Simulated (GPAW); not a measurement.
An input for GPAW 26.7.0 (RbCl (Fm-3m)):

```python
import json
import numpy as np
from gpaw.mpi import world
from gpaw.response.g0w0 import G0W0

gw = G0W0('full.gpw',
    filename='gw',
    kpts=[0],
    bands=(6, 10),
    ecut=60,
    nbands=74,
    integrate_gamma='WS',
    ppa=True,
    xc='rALDA',
    fxc_mode='GWG')
gw.calculate()
res = {mode: {k: v for k, v in r.items() if k != 'sigma_eskwn'}
       for mode, r in gw.all_results.items()}

if world.rank == 0:
    with open('result.json', 'w') as f:
        json.dump(res, f, default=lambda x: x.tolist())
```

The database entry behind the starting cell differs from later determinations by our own check (about 0.5 % short), so it need not match the best structure at ambient conditions.

```sh
mpirun -n 4 gpaw python run.py
```

The stored states that it reads are on a 4×4×4 mesh. Symmetry: Fm-3m, No. 225, cubic system. Conventional cell: a = 6.548 Å, b = 6.548 Å, c = 6.548 Å, α = 90.00°, β = 90.00°, γ = 90.00°. Rb has 6 Cl at 3.27 Å nearest. Nearest to Cl lie 6 Rb at 3.27 Å. Farther neighbours and most contacts between anions are not listed.

Estimate wall time and host memory on 4 MPI ranks of Arm Neoverse V1, shared host.

It took 36 s; on shared hardware allow 18 s to 73 s. Peak host memory was 1.9 GiB.

The screening grows as filled bands × empty bands × pairs of k points, times the square of the screening basis for the matrix.

[Paths, hosts, dates, memory and timing lines, banners, echoed tables and standing remarks are left out of the program output.]

[Logs are printed without paths, hosts, clocks, repeated set-up lines and the standing remarks that a program may print on its own settings, such as how far it seeks lower states.]

[Runs of the session that timed out or met a known fault of the program may be left out.]

[Hosts, paths, dates, database ids (printed as entryN), source tags and the programs' standing remarks are cut or masked in the printed files.]
